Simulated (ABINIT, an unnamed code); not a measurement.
# LiF (Griceite): bands and cutoff in G0W0 with ABINIT, part 2 of 2

Wanted: a converged G0W0 gap of LiF (Griceite), or an estimate of the limit.

ABINIT 10.8.3.22 (patched build); LDA and many-body steps on it, plane waves. Known limits of the many-body steps: not at the basis limit.

So far. Step 3 (Screening, 6×6×6 mesh, 13 bands, screening to 76.2 eV): Local fields lower ε∞ by 2 %. Step 4 (13 bands, 76.2 eV): The gap on the mesh goes from 8.86 eV to 13.89 eV, a correction of +5.03 eV.

## Step 6: 24 bands, 141.5 eV

This step: G0W0 on LDA, plane waves, norm-conserving pseudopotentials.

run.abi reads:

```
acell 3*1.0 Angstrom
rprim 
  0.000000000000 2.014000000000 2.014000000000
  2.014000000000 0.000000000000 2.014000000000
  2.014000000000 2.014000000000 -0.000000000000
ntypat 2
znucl 3 9
natom 2
typat 1 2
xred 
  0.000000000000 0.000000000000 0.000000000000
  0.500000000000 0.500000000000 0.500000000000
pp_dirpath "pseudos"
pseudos "Li.upf, F.upf"
ecut 36
ngkpt 6 6 6
nshiftk 1
shiftk 0 0 0
kptopt 1
chksymbreak 0
istwfk *1
occopt 1
irdwfk 1
optdriver 4
nband 24
gwcalctyp 0
ecutsigx 36
symsigma 1
nkptgw 1
kptgw 
  0.0000000000 0.0000000000 0.0000000000
bdgw 
  3 9
ecuteps 5.2
irdscr 1
ppmodel 1
indata_prefix "in"
outdata_prefix "out"
tmpdata_prefix "tmp"
```

Command:

```sh
$ abinit run.abi > log
```

Numbers of over 12 decimals in the logs are rounded to 6 here.

Log:

```text
.Version 10.8.3.22 of ABINIT. v10.8.2 released Aug 2026.

 Symmetries : space group Fm -3 m (#225); Bravais cF (face-center cubic)
[... echo of the input left out ...]
== DATASET  1 ==================================================================
-   mpi_nproc: 1, omp_nthreads: -1 (-1 if OMP is not activated)

--- !DatasetInfo
iteration_state: {dtset: 1, }
dimensions: {natom: 2, nkpt: 16, mband: 24, nsppol: 1, nspinor: 1, nspden: 1, mpw: 1158, }
cutoff_energies: {ecut:  36.0, pawecutdg:  -1.0, }
electrons: {nelect:   1.00000000E+01, charge:   0.00000000E+00, occopt:   1.00000000E+00, tsmear:   1.00000000E-02, }

 SIGMA: Calculation of the GW corrections

 Based on a program developped by R.W. Godby, V. Olevano, G. Onida, and L. Reining.
 Incorporated in ABINIT by V. Olevano, G.-M. Rignanese, and M. Torrent.
.Using double precision arithmetic ; gwpc =  8

[... cell and pseudopotentials left out ...]
--------------------------------------------------------------------------------

 ==== K-mesh for the wavefunctions ====
 Number of points in the irreducible wedge :    16
[... list of points left out ...]
 Together with 48 symmetry operations and time-reversal symmetry
 yields   216 points in the full Brillouin Zone.

 ==== Q-mesh for screening function ====
 Number of points in the irreducible wedge :    16
[... list of points left out ...]
 Together with 48 symmetry operations and time-reversal symmetry
 yields   216 points in the full Brillouin Zone.

 vcoul_init : cutoff-mode = AUXILIARY_FUNCTION
 q-points for optical limit:   1
     1)      0.000010    0.000020    0.000030
 setmesh: FFT mesh size selected  =    30x   30x   30
          total number of points  =        27000

 Number of electrons calculated from density =   10.0000; Expected =   10.0000
[...]
number of q-points in BZ                          216
 number of frequencies for dSigma/dE                 9
 frequency step for dSigma/dE [eV]                0.25
 number of omega for Sigma on real axis              0
 max omega for Sigma on real axis  [eV]           0.00
 zcut for avoiding poles [eV]                     0.10

 EPSILON^-1 parameters (SCR file):
 dimension of the eps^-1 matrix on file             59
 dimension of the eps^-1 matrix used                59
 number of plane-waves for wavefunctions          1139
 number of bands                                    24
 number of q-points in IBZ                          16
 number of frequencies                               2
 number of real frequencies                          1
 number of imag frequencies                          1

 matrix elements of self-energy operator (all in [eV])

 Perturbative Calculation

--- !SelfEnergy_ee
iteration_state: {dtset: 1, }
kpoint     : [   0.000,    0.000,    0.000, ]
spin       : 1
KS_gap     :    8.864
QP_gap     :   13.529
Delta_QP_KS:    4.665
data: !SigmaeeData |
     Band     E0 <VxcDFT>   SigX SigC(E0)      Z dSigC/dE  Sig(E)    E-E0       E
        3  -1.366 -22.703 -30.606   4.948   0.827  -0.209 -25.146  -2.443  -3.809
        4  -1.366 -22.703 -30.606   4.948   0.827  -0.209 -25.146  -2.443  -3.809
        5  -1.366 -22.703 -30.606   4.948   0.827  -0.209 -25.146  -2.443  -3.809
        6   7.499 -12.219  -6.791  -2.931   0.890  -0.124  -9.997   2.221   9.720
        7  22.133 -10.804  -3.125  -3.776   0.881  -0.135  -7.364   3.440  25.573
        8  22.133 -10.804  -3.125  -3.776   0.881  -0.135  -7.364   3.440  25.573
        9  22.133 -10.804  -3.125  -3.776   0.881  -0.135  -7.364   3.440  25.573

== END DATASET(S) ==============================================================
================================================================================

 -outvars: echo values of variables after computation  --------
           etotal      0.0000000000E+00
            nband          24
             nkpt          16
          spgroup         225
 [... the other variables as echoed above ...]

 Calculation completed.
```

This step gave:

```
G0W0 gap on the points computed              : 13.53 eV
starting gap on the mesh                     : 8.864 eV
k of the valence top                         : 0, 0, 0
k of the conduction bottom                   : 0, 0, 0
Z at the valence top                         : 0.827
Z at the conduction bottom                   : 0.89
least direct G0W0 gap on the computed points : 13.53 eV
```

Against G0W0 in ABINIT (6×6×6 mesh, 13 bands, screening to 76.2 eV, Godby-Needs plasmon pole), the gap moves by −0.361 eV.

## Step 7: Screening, 6×6×6 mesh, 53 bands, screening to 217.7 eV

This step: RPA screening on LDA, plane waves, norm-conserving pseudopotentials.

run.abi, as its differences from that of step 6:

```diff
@@ -23,15 +23,8 @@
 irdwfk 1
-optdriver 4
-nband 24
-gwcalctyp 0
-ecutsigx 36
-symsigma 1
-nkptgw 1
-kptgw 
-  0.0000000000 0.0000000000 0.0000000000
-bdgw 
-  3 9
-ecuteps 5.2
-irdscr 1
-ppmodel 1
+optdriver 3
+nband 53
+ecuteps 8
+inclvkb 2
+awtr 1
+symchi 1
 indata_prefix "in"
```

Command:

```sh
$ abinit run.abi > log
```

Log:

```text
.Version 10.8.3.22 of ABINIT. v10.8.2 released Aug 2026.

 Symmetries : space group Fm -3 m (#225); Bravais cF (face-center cubic)
[... echo of the input left out ...]
== DATASET  1 ==================================================================
-   mpi_nproc: 1, omp_nthreads: -1 (-1 if OMP is not activated)

--- !DatasetInfo
iteration_state: {dtset: 1, }
dimensions: {natom: 2, nkpt: 16, mband: 53, nsppol: 1, nspinor: 1, nspden: 1, mpw: 1158, }
cutoff_energies: {ecut:  36.0, pawecutdg:  -1.0, }
[...]
--------------------------------------------------------------------------------
[... chi0 elements left out ...]
 For q-point:  0.000010 0.000020 0.000030
  dielectric constant =   2.0235
  dielectric constant without local fields =   2.1346

  Average fulfillment of the sum rule on Im[epsilon] for q-point    1 :     64.23  [%]
[... wings left out ...]
  q-point number  2        q = ( 0.166667, 0.000000, 0.000000) [r.l.u.]
--------------------------------------------------------------------------------
[... chi0 elements left out ...]
  Average fulfillment of the sum rule on Im[epsilon] for q-point    2 :     83.30  [%]

 [... 14 further q-points ...]
```

This step gave:

- ε∞ with local fields, on this mesh, along the program's q direction: 2.023
- the same without local fields: 2.135
- plasma frequency: 29.05 eV
- plane waves in the screening matrix: 113

## Step 8: 53 bands, 217.7 eV

This step: G0W0 on LDA, plane waves, norm-conserving pseudopotentials.

run.abi, as its differences from that of step 7:

```diff
@@ -23,8 +23,15 @@
 irdwfk 1
-optdriver 3
+optdriver 4
 nband 53
+gwcalctyp 0
+ecutsigx 36
+symsigma 1
+nkptgw 1
+kptgw 
+  0.0000000000 0.0000000000 0.0000000000
+bdgw 
+  3 9
 ecuteps 8
-inclvkb 2
-awtr 1
-symchi 1
+irdscr 1
+ppmodel 1
 indata_prefix "in"
```

Command:

```sh
$ abinit run.abi > log
```

Log:

```text
.Version 10.8.3.22 of ABINIT. v10.8.2 released Aug 2026.

 Symmetries : space group Fm -3 m (#225); Bravais cF (face-center cubic)
[... echo of the input left out ...]
== DATASET  1 ==================================================================
-   mpi_nproc: 1, omp_nthreads: -1 (-1 if OMP is not activated)

--- !DatasetInfo
iteration_state: {dtset: 1, }
dimensions: {natom: 2, nkpt: 16, mband: 53, nsppol: 1, nspinor: 1, nspden: 1, mpw: 1158, }
cutoff_energies: {ecut:  36.0, pawecutdg:  -1.0, }
[...]
7  22.133 -10.804  -3.125  -4.114   0.874  -0.145  -7.690   3.114  25.247
        8  22.133 -10.804  -3.125  -4.114   0.874  -0.145  -7.690   3.114  25.247
        9  22.133 -10.804  -3.125  -4.114   0.874  -0.145  -7.690   3.114  25.247

== END DATASET(S) ==============================================================
================================================================================

 -outvars: echo values of variables after computation  --------
           etotal      0.0000000000E+00
            nband          53
             nkpt          16
          spgroup         225
 [... the other variables as echoed above ...]

 Calculation completed.
```

This step gave:

```yaml
g0w0_gap_on_the_points_computed: 13.58 eV
starting_gap_on_the_mesh: 8.864 eV
k_of_the_valence_top: 0, 0, 0
k_of_the_conduction_bottom: 0, 0, 0
least_direct_g0w0_gap_on_the_computed_points: 13.58 eV
```

Against G0W0 in ABINIT (6×6×6 mesh, 24 bands, screening to 141.5 eV, Godby-Needs plasmon pole), the gap moves by +0.055 eV.

## Step 9: Side by side

| run | mesh | bands | screening cutoff (eV) | DFT gap (eV) | gap on the mesh (eV) | direct (eV) | ε∞ used |
| --- | --- | --- | --- | --- | --- | --- | --- |
| 13 bands, 76.2 eV | 6×6×6 | 13 | 76.2 | 8.864 | 13.890 | 13.890 | 2.00 |
| 24 bands, 141.5 eV | 6×6×6 | 24 | 141.5 | 8.864 | 13.529 | 13.529 | 2.02 |
| 53 bands, 217.7 eV | 6×6×6 | 53 | 217.7 | 8.864 | 13.584 | 13.584 | 2.02 |

## Step 10: Summary of results

```
13 bands, 76.2 eV  : 13.890 eV
24 bands, 141.5 eV : 13.529 eV
53 bands, 217.7 eV : 13.584 eV
known limits       : not at the basis limit
```

From the first rung to the last the gap moves by −0.31 eV. The gap turns back along the series, so no limit is drawn from it. In the G0W0 runs levels were corrected at 1 k point alone, so a gap called «on the mesh» is the least over those, and an edge elsewhere would be missed.

[Paths, hosts, dates, memory and timing lines, banners, echoed tables and standing remarks are left out of the program output.]

[Logs are printed without paths, hosts, clocks, repeated set-up lines and the standing remarks that a program may print on its own settings, such as how far it seeks lower states.]

[Runs of the session that timed out or met a known fault of the program may be left out.]

[Hosts, paths, dates, database ids (printed as entryN), source tags and the programs' standing remarks are cut or masked in the printed files.]

[G0W0 gaps are taken among the corrected bands and points alone; a level outside them can change the order at an edge.]

[Where the unnamed code stands beside ABINIT at settings called matched, ABINIT's density can come from a denser mesh and the files from another edition; pairs whose starting gaps differed by over 0.03 eV were left out, so agreement reads better than it is.]
